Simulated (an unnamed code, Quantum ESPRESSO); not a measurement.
## BeSe (F-43m): the LO frequency by hand

Aim: work out the LO frequency and the static dielectric constant of BeSe (F-43m) from one linear-response run, then check them.

Method: DFT LDA, scalar-relativistic, plane waves, GBRV ultrasoft pseudopotentials, in Quantum ESPRESSO 7.5.

The database entry behind the starting cell differs from later determinations by our own check (about 1.3 % short), so it need not match the best structure at ambient conditions.

## (1) The relaxed structure

It takes space group F-43m (No. 216, cubic). The conventional cell has a = 5.085 Å, b = 5.085 Å, c = 5.085 Å, α = 90.00°, β = 90.00°, γ = 90.00°. Nearest to Be lie 4 Se at 2.20 Å. Nearest to Se lie 4 Be at 2.20 Å. Farther neighbours and most contacts between anions are not listed.

This is the cell after its relaxation at this level of theory, not the database cell from which that began.

## (2) What the response run gave

A linear-response run on the relaxed cell, with the response to an electric field; only its zone-centre results are used. Cutoff 45 Ry, k mesh 8×8×8.

Log:

```text
[banners, grids, parts of the stress and lines that vanish by symmetry left out]
Program PHONON v.7.5
     Reading xml data from directory:

[...]
Exchange-correlation= PZ
                           (   1   1   0   0   0   0   0)
[...]
(   8 q-points):
[...]
kinetic-energy cut-off    =      45.0000  Ry
     charge density cut-off    =     270.0000  Ry
     convergence threshold     =      1.0E-18
[...]
Exchange-correlation= PZ
                           (   1   1   0   0   0   0   0)
[...]
q = (   0.0000000   0.0000000   0.0000000 )
     25 Sym.Ops. (with q -> -q+G )
     G cutoff =  631.4108  (  16529 G-vectors)     FFT grid: ( 36, 36, 36)
     G cutoff =  420.9406  (   9185 G-vectors)  smooth grid: ( 30, 30, 30)
     number of k points=    29
[...]
Mode symmetry, T_d (-43m)  point group:
[...]
Dielectric constant
[...]
End of electric fields calculation
          Dielectric constant in cartesian axis
          (       6.196418662      -0.000000000      -0.000000000 )
          (      -0.000000000       6.196418662       0.000000000 )
          (      -0.000000000      -0.000000000       6.196418662 )
          Effective charges (d Force / dE) in cartesian axis without acoustic sum rule applied (asr)
           atom    1  Be    Mean Z*:        1.49160
      Ex  (        1.49160       -0.00000       -0.00000 )
      Ey  (       -0.00000        1.49160        0.00000 )
      Ez  (       -0.00000        0.00000        1.49160 )
           atom    2  Se    Mean Z*:       -1.49415
      Ex  (       -1.49415       -0.00000        0.00000 )
      Ey  (       -0.00000       -1.49415        0.00000 )
      Ez  (        0.00000        0.00000       -1.49415 )
          Effective charges Sum: Mean:       -0.00255
[...]
Effective charges (d Force / dE) in cartesian axis with asr applied:
           atom    1  Be    Mean Z*:        1.49288
[...]
atom    2  Se    Mean Z*:       -1.49288
[...]
Representation #   1 modes #   1   2   3
[...]
End of self-consistent calculation
     Convergence has been achieved
     Representation #   2 modes #   4   5   6
[...]
End of self-consistent calculation
     Convergence has been achieved
[...]
Dielectric constant in cartesian axis
          (       6.196418662      -0.000000000      -0.000000000 )
          (      -0.000000000       6.196418662       0.000000000 )
          (      -0.000000000      -0.000000000       6.196418662 )
          Effective charges (d Force / dE) in cartesian axis without acoustic sum rule applied (asr)
[...]
Mode symmetry, C_s (m)     point group:
[...]
q = (    0.750000000  -0.250000000   0.750000000 )
[...]
Mode symmetry, C_s (m)     point group:
     freq (   1-   1) =        125.0  [cm-1]   --> A''
     freq (   2-   2) =        159.2  [cm-1]   --> A'
     freq (   3-   3) =        204.5  [cm-1]   --> A'
     freq (   4-   4) =        491.7  [cm-1]   --> A''
     freq (   5-   5) =        499.1  [cm-1]   --> A'
     freq (   6-   6) =        573.6  [cm-1]   --> A'
[...]
Mode symmetry, C_s (m)     point group:
[...]
q = (    0.500000000   0.000000000   0.500000000 )
[...]
Mode symmetry, C_s (m)     point group:
     freq (   1-   1) =        111.4  [cm-1]   --> A''
     freq (   2-   2) =        157.3  [cm-1]   --> A'
     freq (   3-   3) =        189.6  [cm-1]   --> A'
     freq (   4-   4) =        502.7  [cm-1]   --> A''
     freq (   5-   5) =        511.0  [cm-1]   --> A'
     freq (   6-   6) =        552.3  [cm-1]   --> A'
[...]
Mode symmetry, D_2d (-42m) point group:
[...]
Representation #   3 modes #   3   4
[...]
Convergence has been achieved
     Representation #   4 modes #   5   6
[...]
Convergence has been achieved
[...]
q = (    0.000000000  -1.000000000   0.000000000 )
[...]
freq (    5) =      14.399543 [THz] =     480.317052 [cm-1]
     freq (    6) =      18.659000 [THz] =     622.397252 [cm-1]
[...]
Mode symmetry, D_2d (-42m) point group:
     freq (   1-   2) =        138.4  [cm-1]   --> E    X_5  W_3
     freq (   3-   3) =        223.3  [cm-1]   --> A_1  X_1  W_1
     freq (   4-   5) =        480.3  [cm-1]   --> E    X_5  W_3
     freq (   6-   6) =        622.4  [cm-1]   --> B_2  X_3  W_2
[...]
Mode symmetry, S_4 (-4)    point group:
[...]
Convergence has been achieved
[...]
Convergence has been achieved
[...]
Convergence has been achieved
[...]
Convergence has been achieved
     Representation #   5 mode #   5
[...]
End of self-consistent calculation
     Convergence has been achieved
     Representation #   6 mode #   6
[...]
End of self-consistent calculation
     Convergence has been achieved
[...]
q = (   -0.500000000  -1.000000000   0.000000000 )
[...]
freq (    1) =       4.889147 [THz] =     163.084382 [cm-1]
     freq (    2) =       5.218942 [THz] =     174.085157 [cm-1]
     freq (    3) =       5.937760 [THz] =     198.062363 [cm-1]
     freq (    4) =      14.428563 [THz] =     481.285067 [cm-1]
     freq (    5) =      15.488052 [THz] =     516.625817 [cm-1]
     freq (    6) =      16.321113 [THz] =     544.413740 [cm-1]
[...]
Mode symmetry, S_4 (-4)    point group:
     freq (   1-   1) =        163.1  [cm-1]   --> E*   W_2
     freq (   2-   2) =        174.1  [cm-1]   --> B    W_3
     freq (   3-   3) =        198.1  [cm-1]   --> A    W_1
     freq (   4-   4) =        481.3  [cm-1]   --> B    W_3
     freq (   5-   5) =        516.6  [cm-1]   --> E*   W_2
     freq (   6-   6) =        544.4  [cm-1]   --> E    W_4

   JOB DONE.
```

```
                       quantity   value
             cell volume Ω (Å³)  32.863
                 mass of Be (u)   9.012
                 mass of Se (u)  78.971
     Born charge of Be, raw (e)   1.492
     Born charge of Se, raw (e)  -1.494
                             ε∞   6.196
ω(TO) after the sum rule (cm⁻¹)   523.0
```

## (3) The calculation

The charges must sum to zero over the cell; taking off their mean, -0.001 e, leaves Z* = 1.493 e on Be. In the polar mode Be moves against Se, so the reduced mass is μ = 9.01 × 78.97 / 87.98 = 8.089 u.

A longitudinal wave builds up a field that adds to the restoring force: ω(LO)² = ω(TO)² + 4π Z*² / (μ Ω ε∞), in Hartree atomic units. With μ = 14745 electron masses and Ω = 221.77 bohr³ the second term is 1.3822e-06 Ha², or 66579 cm⁻² (1 Ha = 219474.6 cm⁻¹).

So ω(LO) = √(273539 + 66579) = 583.2 cm⁻¹, and by the Lyddane-Sachs-Teller relation ε₀ = ε∞ (ω(LO)/ω(TO))² = 7.70.

## (4) Check against the program

The analysis program adds the same non-analytic term to the full matrix, here for q along (1 0 0).

Log:

```text
[banner, memory and clock lines left out]
Program DYNMAT v.7.5

     Reading Dynamical Matrix from file x.dyn1
     ...Force constants read
     ...epsilon and Z* read

     Polarizability (A^3 units)
     multiply by 0.366014 for Clausius-Mossotti correction
        13.589381   -0.000000   -0.000000
        -0.000000   13.589381   -0.000000
        -0.000000    0.000000   13.589381

     IR activities are in (D/A)^2/amu units

# mode   [cm-1]    [THz]      IR
    1     -0.00   -0.0000    0.0000
    2     -0.00   -0.0000    0.0000
    3      0.00    0.0000    0.0000
    4    523.01   15.6795    6.3565
    5    523.01   15.6795    6.3565
    6    583.20   17.4838    6.3565
```

ε₀ comes from the program's run without a direction of q.

```
    quantity  by hand  program
ω(LO) (cm⁻¹)    583.2    583.2
          ε₀     7.70     7.70
```

## (5) Outcome

```
TO mode                    : 523.0 cm⁻¹
LO mode                    : 583.2 cm⁻¹
static dielectric constant : 7.705
```

**Reading.** The LO mode of BeSe (F-43m) lies at 583 cm⁻¹, 60 cm⁻¹ above the TO mode; the formula meets the program within 0.1 cm⁻¹, as it must for a cubic crystal with one polar mode. ω(LO)² − ω(TO)² goes with Z*²/ε∞: an error of 5 % in ε∞ would move the LO mode by 2.7 cm⁻¹, and semilocal functionals tend to overestimate ε∞. These are harmonic values at zero temperature, at the volume of this functional, for the structure held cubic; stability elsewhere in the zone is no part of this calculation.

Wall times in the study that this comes from, which may hold more runs than are used here (LDA, BeSe, 2 atoms, k-mesh 8×8×8, cutoff 45 Ry), on shared hosts:

| program | run | q-mesh | hardware | runs | wall time |
| --- | --- | --- | --- | --- | --- |
| Quantum ESPRESSO's pw.x | SCF | – | 2 MPI ranks of Arm Neoverse N1 | 1 | 13 s |
| Quantum ESPRESSO's ph.x | phonons by linear response | 4×4×4 | 2 MPI ranks of Arm Neoverse N1 | 1 | 57 min |
| Quantum ESPRESSO's dynmat.x | zone-centre modes, IR and Raman | – | 1 thread of Arm Neoverse N1 | 2 | 0.48 s each |

Each time is that of one step. Some steps read the files of earlier runs, which need not all be listed here.

[Host names and launcher messages were left out of these logs when they were recorded.]

[Logs are printed without paths, hosts, clocks, repeated set-up lines and the standing remarks that a program may print on its own settings, such as how far it seeks lower states.]

[Hosts, paths, dates, database ids (printed as entryN), source tags and the programs' standing remarks are cut or masked in the printed files.]
